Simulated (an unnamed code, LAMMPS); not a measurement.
# How settings change the result for glassy 33Al2O3-67P2O5 (mol %) (57 atoms)

One fixed geometry of glassy 33Al2O3-67P2O5 (mol %) (57 atoms) is solved on a ladder of settings. A setting counts as converged where the r.m.s. difference of forces stays under 1 % of the r.m.s. force.

Main program and level: unnamed code; Kohn-Sham DFT, PBE, PAW (set soft_2), plane waves.

### Step 1. The starting structure

The cell holds 57 atoms: 6 Al, 12 P and 39 O. Cell: a = 9.258 Å, b = 9.258 Å, c = 9.258 Å, α = 90.0°, β = 90.0°, γ = 90.0°. 57 atoms (6 Al, 12 P, 39 O) placed at random at 2.5 g/cm³, melted at 4000 K for 10 ps at fixed volume with the Morse and Coulomb pair potential with partial charges (Pedone, Malavasi, Menziani, Cormack and Segre, J. Phys. Chem. B 110, 11780 (2006)). Quenched from 4000 K to 300 K at 60 K/ps and fixed volume, held 10 ps at zero pressure.

Before any run, some limits are plain. The quench rate of 60 K/ps is many orders above laboratory rates, so the cell is likely richer in defects and strain than a real sample. The starting topology of bonds comes from the classical model, and needn't be the one that DFT or experiment would give. The Brillouin zone is sampled at Γ only, in a cell whose shortest periodic width is 9 Å.

### Step 2. Making the structure

A classical potential supplies the starting structure, since it reaches far longer times than DFT.

This step: classical MD, Morse and Coulomb pair potential with partial charges (Pedone, Malavasi, Menziani, Cormack and Segre, J. Phys. Chem. B 110, 11780 (2006)) (LAMMPS 22 Jul 2025 - Update 4).

Contents of in.lmp:

```
# melt-quench of Al6P12O39
units metal
atom_style charge
boundary p p p
region box block 0 9.1550 0 9.1550 0 9.1550
create_box 3 box
mass 1 26.9815   # Al
mass 2 30.9738   # P
mass 3 15.9990   # O
create_atoms 1 random 6 666393 NULL overlap 1.5 maxtry 2000
create_atoms 2 random 12 666400 NULL overlap 1.5 maxtry 2000
create_atoms 3 random 39 666407 NULL overlap 1.5 maxtry 2000
pair_style hybrid/overlay pedone 5.5 coul/long 8.0
pair_coeff * * coul/long
pair_coeff 1 3 pedone 0.361581 1.900442 2.164818 0.9   # Al-O
pair_coeff 2 3 pedone 0.831326 2.585833 1.800790 1   # P-O
pair_coeff 3 3 pedone 0.042395 1.379316 3.618701 22   # O-O
set type 1 charge 1.8
set type 2 charge 3
set type 3 charge -1.2
kspace_style pppm 1.0e-4
neigh_modify delay 0 every 1 check yes
thermo_style custom step time temp pe press density
thermo_modify norm yes
timestep 0.002
thermo 100
min_style cg
minimize 1e-4 1e-4 200 2000
reset_timestep 0
velocity all create 4000 666394 mom yes dist gaussian
fix lim all nve/limit 0.05
fix lan all langevin 4000 4000 0.2 666395 zero yes
thermo 500
run 1000 post no
# [... 7 lines left out ...]
fix md all nvt temp 4000 300 0.2
run 30833 post no
unfix md
thermo 1666
fix md all npt temp 300 300 0.2 iso 0 0 2
run 5000 post no
unfix md
write_dump all custom glass.dump id type xs ys zs modify sort id
```

On the command line:

```sh
$ lmp -in in.lmp -log none -nocite
```

Numbers of over 12 decimals in the logs are rounded to 6 here.

Log:

```text
LAMMPS (22 Jul 2025 - Update 4)
Created orthogonal box = (0 0 0) to (9.155 9.155 9.155)
Created 6 atoms
Created 12 atoms
Created 39 atoms
PPPM initialization ...
  G vector (1/distance) = 0.38163737
  grid = 10 10 10
  estimated relative force accuracy = 7.835999e-05
   Step          Time           Temp          PotEng         Press         Density
         0   0              0             -4.2632499      545118.53      2.5050037
        83   0.166          0             -20.290871      2064.1079      2.5050037
Minimization stats:
  Stopping criterion = energy tolerance
  Energy initial, next-to-last, final =
     -4.26324987140955   -20.288993234466  -20.2908707063936
  Force two-norm initial, final = 268.57522 2.9338475
  Iterations, force evaluations = 83 119
   Step          Time           Temp          PotEng         Press         Density
         0   0              4000          -20.290871      42368.902      2.5050037
       500   1              1801.2705     -20.072546      38334.505      2.5050037
      1000   2              1772.1412     -20.100511      21295.982      2.5050037
   Step          Time           Temp          PotEng         Press         Density
      1000   2              1772.1412     -20.100511      21295.982      2.5050037
      1666   3.332          3779.2739     -19.653851      54942.022      2.5050037
      2499   4.998          3985.7622     -19.815613      25629.74       2.5050037
      3332   6.664          4175.5463     -19.782129      48296.426      2.5050037
      4165   8.33           4780.1117     -19.877221      28251.738      2.5050037
      4998   9.996          3653.684      -19.915514     -976.61462      2.5050037
      5831   11.662         3947.1154     -19.841069      18375.947      2.5050037
[... 1 line left out ...]
   Step          Time           Temp          PotEng         Press         Density
[... 12 lines left out ...]
   Step          Time           Temp          PotEng         Press         Density
[... 1 line left out ...]
     38318   76.636         297.26444     -20.435862     -1995.8361      2.4096457
     39984   79.968         304.87512     -20.441438      1162.0723      2.4550893
     41650   83.3           252.58884     -20.444913      12123.409      2.4476195
     41833   83.666         305.7792      -20.445809     -13688.722      2.4220048
```

### Step 3. Plane-wave single point

The first run fixes the reference, at a cutoff of 420 eV.

Contents of input.yaml:

```yaml
crystal:
  lattice:
    - [9.2584, 0.0, 0.0]
    - [0.0, 9.2584, 0.0]
    - [0.0, 0.0, 9.2584]
  atoms:
    - { symbol: Al, position: [0.39835, 0.40067, 0.16784] }
    - { symbol: Al, position: [0.024, 0.75179, 0.173] }
    - { symbol: Al, position: [0.63479, 0.67704, 0.41655] }
    - { symbol: Al, position: [0.17798, 0.5343, 0.67646] }
    - { symbol: Al, position: [0.33648, 0.9697, 0.92638] }
    - { symbol: Al, position: [0.8689, 0.1274, 0.88945] }
    - { symbol: P, position: [0.24822, 0.05187, 0.57617] }
    - { symbol: P, position: [0.9577, 0.80124, 0.84924] }
    - { symbol: P, position: [0.93175, 0.1637, 0.54839] }
    - { symbol: P, position: [0.7848, 0.49097, 0.17933] }
    - { symbol: P, position: [0.60556, 0.14375, 0.09211] }
    - { symbol: P, position: [0.63404, 0.45441, 0.87551] }
    - { symbol: P, position: [0.2808, 0.76053, 0.41846] }
    - { symbol: P, position: [0.38539, 0.62641, 0.92522] }
    - { symbol: P, position: [0.14022, 0.18338, 0.09225] }
    - { symbol: P, position: [0.79603, 0.96317, 0.31164] }
    - { symbol: P, position: [0.37887, 0.33745, 0.5088] }
    - { symbol: P, position: [0.84351, 0.47018, 0.62096] }
    - { symbol: O, position: [0.87854, 0.14438, 0.70398] }
    - { symbol: O, position: [0.35939, 0.40398, 0.35927] }
    - { symbol: O, position: [0.52958, 0.26865, 0.16745] }
    - { symbol: O, position: [0.52606, 0.33487, 0.88673] }
    - { symbol: O, position: [0.85608, 0.06502, 0.43616] }
    - { symbol: O, position: [0.91152, 0.59442, 0.19099] }
    - { symbol: O, position: [0.5031, 0.0456, 0.01352] }
    - { symbol: O, position: [0.26296, 0.57771, 0.83417] }
    - { symbol: O, position: [0.19226, 0.74622, 0.28288] }
    - { symbol: O, position: [0.02268, 0.20882, 0.97697] }
    - { symbol: O, position: [0.21256, 0.04708, 0.02945] }
    - { symbol: O, position: [0.29826, 0.02338, 0.73035] }
    - { symbol: O, position: [0.92328, 0.89174, 0.24055] }
    - { symbol: O, position: [0.704, 0.84997, 0.38814] }
    - { symbol: O, position: [0.04301, 0.74643, 0.98168] }
    - { symbol: O, position: [0.99151, 0.51011, 0.67444] }
    - { symbol: O, position: [0.72805, 0.18309, 0.98695] }
    - { symbol: O, position: [0.52799, 0.36882, 0.55785] }
    - { symbol: O, position: [0.894, 0.32457, 0.53364] }
    - { symbol: O, position: [0.7223, 0.48376, 0.02012] }
    - { symbol: O, position: [0.89119, 0.94425, 0.9116] }
    - { symbol: O, position: [0.82888, 0.70615, 0.81407] }
    - { symbol: O, position: [0.40358, 0.56283, 0.07576] }
    - { symbol: O, position: [0.77156, 0.57442, 0.52131] }
    - { symbol: O, position: [0.21481, 0.66035, 0.53663] }
    - { symbol: O, position: [0.65956, 0.56289, 0.2591] }
    - { symbol: O, position: [0.43817, 0.71546, 0.41479] }
    - { symbol: O, position: [0.68557, 0.04329, 0.21145] }
    - { symbol: O, position: [0.05444, 0.84164, 0.723] }
    - { symbol: O, position: [0.53086, 0.58566, 0.84753] }
    - { symbol: O, position: [0.34718, 0.16984, 0.51424] }
    - { symbol: O, position: [0.81854, 0.33958, 0.2163] }
    - { symbol: O, position: [0.24806, 0.3097, 0.10071] }
    - { symbol: O, position: [0.26159, 0.38769, 0.60965] }
    - { symbol: O, position: [0.37452, 0.78875, 0.93435] }
    - { symbol: O, position: [0.74826, 0.43294, 0.75365] }
    - { symbol: O, position: [0.09395, 0.12198, 0.56246] }
    - { symbol: O, position: [0.105, 0.14517, 0.24808] }
    - { symbol: O, position: [0.26428, 0.9129, 0.48151] }
kpoints:
  mp_grid: { grid: [1, 1, 1] }
hamiltonian:
  xc: pbe
scf:
  occupations: { method: gaussian, width: 0.05 }
output:
  forces: true
  stress: true
  populations: true
  dos:
    method: { smearing: { sigma: 0.1 } }
    de: 0.1
    projected: { site_lists: { Al: [Al], O: [O], P: [P] } }
  eigenvalues: true
  write_density: true
  write_potential: true
  volumetric_format: npy
  elf: true
```

On the command line:

```sh
$ dft run input.yaml --threads 4 --pin off --max-ram 8192MiB --backend cpu --events-out ev --progress --plain --runs-dir out
```

Log:

```text
Engine: dft, aarch64-unknown-linux-gnu
Pseudopotentials: kind: paw
Pseudopotential: Al, paw, valence charge 3, recommended cutoff 420 eV (normal), Al.paw
Pseudopotential: P, paw, valence charge 5, recommended cutoff 420 eV (normal), P.paw
Pseudopotential: O, paw, valence charge 6, recommended cutoff 420 eV (normal), O.paw
[... 5 lines on functional and potentials left out ...]
Crystal: 57 atoms, lattice volume = 793.611 Å³
Basis set: ecut = 420 eV, 15515 PW (Γ), exchange–correlation on 128×128×128 points (8 copies of the dense FFT grid, shifted against one another)
Bands: 213, of which v1, the nominal top of the filled ones, is band 156 counted from 1 (155 counted from 0)
Symmetry: 1 space group operations
Space group: P1 (ITA 1), of the structure as read, at distance tolerance 9.3e-5 Å
k-points: 1
[... 7 lines on functional and potentials left out ...]
Initial density: superposition of atomic densities (neutral atoms: chi_scale 0, normalization atom), corrected by the library's trained network
Initial wavefunctions: pseudopotential atomic-orbital guess
Functional: x = pbe(κ = 0.804, μ = 0.219515), c = pbe(β = 0.066725)
SCF iter   1: F=—  HF=-34450.535968 eV  |F-HF|=—  |Δ(HF+E_count)|=         —  Δρ=5.82e-3  dr2=4.97e-1  ethr=1.77e-3  ⟨swp⟩=7.0  Hψ=1125  notcnv=0  defer=43
preconditioner: auto → Resta (q_TF=auto, 2.335 Å⁻¹)  ε∞=3.0  [insulator: Δε(μ)=2.044 eV  Ē_g=16.349 eV  σ=0.050 eV  W_gap=1.00  n_scr=170 (ndim 8)  ℏωp=23.3 eV  f_vac=0.202  D(μ)=0.00/eV (n_scr^D=0)  ε∞_Penn≈3.0]
SCF iter   2: F=—  HF=-34450.407566 eV  |F-HF|=—  |Δ(HF+E_count)|=   1.28e-1  Δρ=2.93e-3  dr2=1.08e-1  ethr=1.59e-4  ⟨swp⟩=2.0  Hψ=370  notcnv=0  defer=52
SCF iter   3: F=—  HF=-34450.377961 eV  |F-HF|=—  |Δ(HF+E_count)|=   2.96e-2  Δρ=1.23e-3  dr2=3.41e-2  ethr=3.45e-5  ⟨swp⟩=3.0  Hψ=298  notcnv=0  defer=52
SCF iter   4: F=—  HF=-34450.366078 eV  |F-HF|=—  |Δ(HF+E_count)|=   1.19e-2  Δρ=6.47e-4  dr2=3.59e-3  ethr=1.09e-5  ⟨swp⟩=3.0  Hψ=285  notcnv=0  defer=52
SCF iter   5: F=—  HF=-34450.365616 eV  |F-HF|=—  |Δ(HF+E_count)|=   4.63e-4  Δρ=3.28e-4  dr2=7.54e-4  ethr=1.15e-6  ⟨swp⟩=3.0  Hψ=388  notcnv=0  defer=52
SCF iter   6: F=—  HF=-34450.365579 eV  |F-HF|=—  |Δ(HF+E_count)|=   3.63e-5  Δρ=9.26e-5  dr2=6.00e-5  ethr=2.42e-7  ⟨swp⟩=3.0  Hψ=295  notcnv=0  defer=52
SCF iter   7: F=—  HF=-34450.367154 eV  |F-HF|=—  |Δ(HF+E_count)|=   1.57e-3  Δρ=5.63e-5  dr2=2.15e-5  ethr=1.92e-8  ⟨swp⟩=3.0  Hψ=359  notcnv=0  defer=52
SCF iter   8: F=—  HF=-34450.367152 eV  |F-HF|=—  |Δ(HF+E_count)|=   1.71e-6  Δρ=1.43e-5  dr2=1.75e-6  ethr=6.88e-9  ⟨swp⟩=3.0  Hψ=288  notcnv=0  defer=52
SCF iter   9: F=—  HF=-34450.367153 eV  |F-HF|=—  |Δ(HF+E_count)|=   6.71e-7  Δρ=6.36e-6  dr2=2.96e-7  ethr=5.60e-10  ⟨swp⟩=3.0  Hψ=306  notcnv=0  defer=52
SCF iter  10: F=-34450.367153 eV  HF=-34450.367153 eV  |F-HF|=3.64e-8  |Δ(HF+E_count)|=   4.36e-9  Δρ=3.16e-6  dr2=6.78e-8  ethr=3.21e-11  ⟨swp⟩=30.0  Hψ=2326  notcnv=0
SCF 1 converged in 10 iterations: F = -34450.367153 eV  dr2 = 6.78e-8
  greatest PAW one-centre occupation: 0.876 electrons in one spin orbital (limit 2), on the O atom at site 21 (counted from 0), in its partial waves of l = 0
WARN: The input density's exchange-correlation potential varies sharply where the density is thin. Do not read a vacuum level from v_tot or v_xc, or from such a field of the output density. On a cell that repeats whose density bears no net charge and no dipole along the vacuum's axis use v_es (v_loc + v_h of the components); [...]
SCF converged after 10 iterations
Free energy (F): -34450.367153 eV
Harris-Foulkes:  -34450.367153 eV  (|F-HF|=3.64e-8)
Internal energy: -34450.367153 eV  (E = F + TS)
E sigma→0 (E₀):  -34450.367153 eV
Fermi energy:    4.835098 eV
--- Per-component energies (eV) ---
  E_band       = -1750.571878
  E_kinetic    = 8037.698063
  E_local      = -23569.130477  (includes V_loc(G=0)·N_el)
  E_nonlocal   = 2296.785556
  E_hartree    = 8818.269812
  E_xc         = -3878.774769
  E_vxc        = -4607.217209  (∫ρ·V_xc dr)
  E_paw        = -15834.037723  (= ΣΔE_a)
  E_vpaw       = -1545.352102  (= ΣTr[D̂ρ^β])
  E_aug_tail   = 0.099646  (compensation charges beyond the density's cutoff)
  E_ewald      = -10321.277261
  E_smearing   = -0.000000  (= −TS)
  E_closure    = -0.000000  (closes the sum)
  Σ components = -34450.367153   (vs F -34450.367153, Δ=0.00e0)
--- Forces (eV/Å), atoms counted from 1 ---
  atom   1  Al    -1.60502391    -1.34704479     1.08009627
  atom   2  Al     0.51250749    -1.84731776    -1.83942841
  atom   3  Al    -0.35834975    -1.73349173    -1.41269669
  atom   4  Al    -0.54690618     2.11432297    -1.20671220
  atom   5  Al     1.16350398     0.95568657    -0.72453576
  atom   6  Al     2.90038492    -1.84181645     1.26003687
  atom   7  P      1.10728974    -0.61127812     2.43950545
  atom   8  P     -2.28170347     1.17079191    -1.66389201
  atom   9  P     -1.29872742    -0.65840751     3.73755969
  atom  10  P      1.15765476    -1.84457573     0.98313958
  atom  11  P      0.38263223     1.25320828    -2.10857776
  atom  12  P     -1.87904289    -1.87906467     2.85132565
  atom  13  P     -1.43058810    -5.41012313     2.61757067
  atom  14  P      0.28499646     0.59993483     1.01609090
[...]
atom  56  O     -0.89190024     0.12396926    -0.38816175
  atom  57  O     -0.20940274     3.73896709     0.44252290
  max |Σ_I F_I| component: 2.31e-4 eV/Å
--- Stress (GPa, compression-positive) ---
        1.702289      -0.591222      -2.961521
       -0.591225       4.534021       0.323054
       -2.961511       0.323052      -0.281467
  P = ⅓ Tr σ = 1.9849 GPa (19.849 kbar)
--- Band table (eV) ---
  k-point 0: bands = ["-21.5235", "-20.9184", "-20.6100", "-20.2417", [... 197 levels ...], "12.2338", "12.3171", "12.4002", "12.5478", "12.5883", "12.6874", "12.7926", "12.8494", "12.9008", "12.9389", "13.0121", "13.0535"]
--- Löwdin populations: 57 sites ---
  site symbol       q [e]
     0     Al      1.6032
     1     Al      1.5609
     2     Al      1.5392
[...]
56      O      6.7072
  spilling = 0.016170 (of n_electrons = 312.000000)
```

It took 7.3 s on 4 threads of Arm Neoverse V2, shared host; peak memory 0.82 GiB; 25 s of CPU time.

The program notes that the exchange-correlation potential is rough where the density is thin.

The run gave:

```yaml
free_energy: -34450.3672 eV
free_energy_per_atom: -604.3924 eV/atom
scf_cycles: 10
pressure: 1.985 GPa
r_m_s_force_component: 1.337 eV/Å
longest_force: 6.178 eV/Å
fermi_energy: 4.835 eV
spacing_of_highest_filled_and_lowest_empty_level: 1.01 eV
spilling_of_the_projection: 0.01617
```

The r.m.s. force component of 1.3 eV/Å and the pressure of 2.0 GPa set the scale for the differences below.

### Step 4. Functional RPBE

This functional strengthens the gradient correction of exchange, which tends to weaken binding against PBE.

This step: Kohn-Sham DFT, RPBE, PAW (set soft_2), plane waves (unnamed code).

input.yaml, the sections that differ from step 3:

```yaml
hamiltonian:
  xc: rpbe
output:
  forces: true
  stress: true
  populations: true
  dos:
    method: { smearing: { sigma: 0.15 } }
    de: 0.1
    projected: { site_lists: { Al: [Al], O: [O], P: [P] } }
  eigenvalues: true
# crystal, kpoints, scf: as in step 3
```

Log:

```text
[...]
Crystal: 57 atoms, lattice volume = 793.611 Å³
Basis set: ecut = 420 eV, 15515 PW (Γ), exchange–correlation on 128×128×128 points (8 copies of the dense FFT grid, shifted against one another)
Bands: 213, of which v1, the nominal top of the filled ones, is band 156 counted from 1 (155 counted from 0)
Symmetry: 1 space group operations
[...]
k-points: 1
[...]
SCF iter   1: F=—  HF=-34575.604039 eV  |F-HF|=—  |Δ(HF+E_count)|=         —  Δρ=7.02e-3  dr2=6.41e-1  ethr=1.77e-3  ⟨swp⟩=7.0  Hψ=1125  notcnv=0  defer=41
[...]
SCF iter   9: F=—  HF=-34575.398537 eV  |F-HF|=—  |Δ(HF+E_count)|=   3.37e-7  Δρ=6.21e-6  dr2=2.49e-7  ethr=4.75e-10  ⟨swp⟩=3.0  Hψ=305  notcnv=0  defer=52
SCF iter  10: F=-34575.398537 eV  HF=-34575.398537 eV  |F-HF|=4.01e-8  |Δ(HF+E_count)|=   8.55e-8  Δρ=2.60e-6  dr2=4.26e-8  ethr=3.21e-11  ⟨swp⟩=22.0  Hψ=1483  notcnv=0
SCF 1 converged in 10 iterations: F = -34575.398537 eV  dr2 = 4.26e-8
[...]
SCF converged after 10 iterations
Free energy (F): -34575.398537 eV
[...]
Internal energy: -34575.398537 eV  (E = F + TS)
E sigma→0 (E₀):  -34575.398537 eV
Fermi energy:    5.030982 eV
[...]
Σ components = -34575.398537   (vs F -34575.398537, Δ=0.00e0)
--- Forces (eV/Å), atoms counted from 1 ---
  atom   1  Al    -1.61706743    -1.33159759     1.08964577
  atom   2  Al     0.55410076    -1.88692286    -1.85925738
  atom   3  Al    -0.38648801    -1.74466142    -1.35780445
  atom   4  Al    -0.57309147     2.13470235    -1.19109123
[...]
atom  57  O     -0.20026351     3.80964512     0.39438742
  max |Σ_I F_I| component: 2.26e-4 eV/Å
--- Stress (GPa, compression-positive) ---
        4.734838      -0.590670      -2.935961
       -0.590674       7.660361       0.385298
       -2.935948       0.385296       2.671495
  P = ⅓ Tr σ = 5.0222 GPa (50.222 kbar)
--- Band table (eV) ---
[...]
--- Löwdin populations: 57 sites ---
  site symbol       q [e]
     0     Al      1.5746
     1     Al      1.5326
     2     Al      1.5116
[...]
56      O      6.7131
  spilling = 0.016135 (of n_electrons = 312.000000)
```

It took 6.9 s on 4 threads; peak memory 0.83 GiB; 24 s of CPU time.

Forces differ from the reference by 70 meV/Å r.m.s., 5.3 % of their size; the pressure by +3.0 GPa and the gap by +0.013 eV.

(Part 1 of 3 ends here.)

[Logs are printed without paths, hosts, clocks, repeated set-up lines and the standing remarks that a program may print on its own settings, such as how far it seeks lower states.]

[Hosts, paths, dates, database ids (printed as entryN), source tags and the programs' standing remarks are cut or masked in the printed files.]
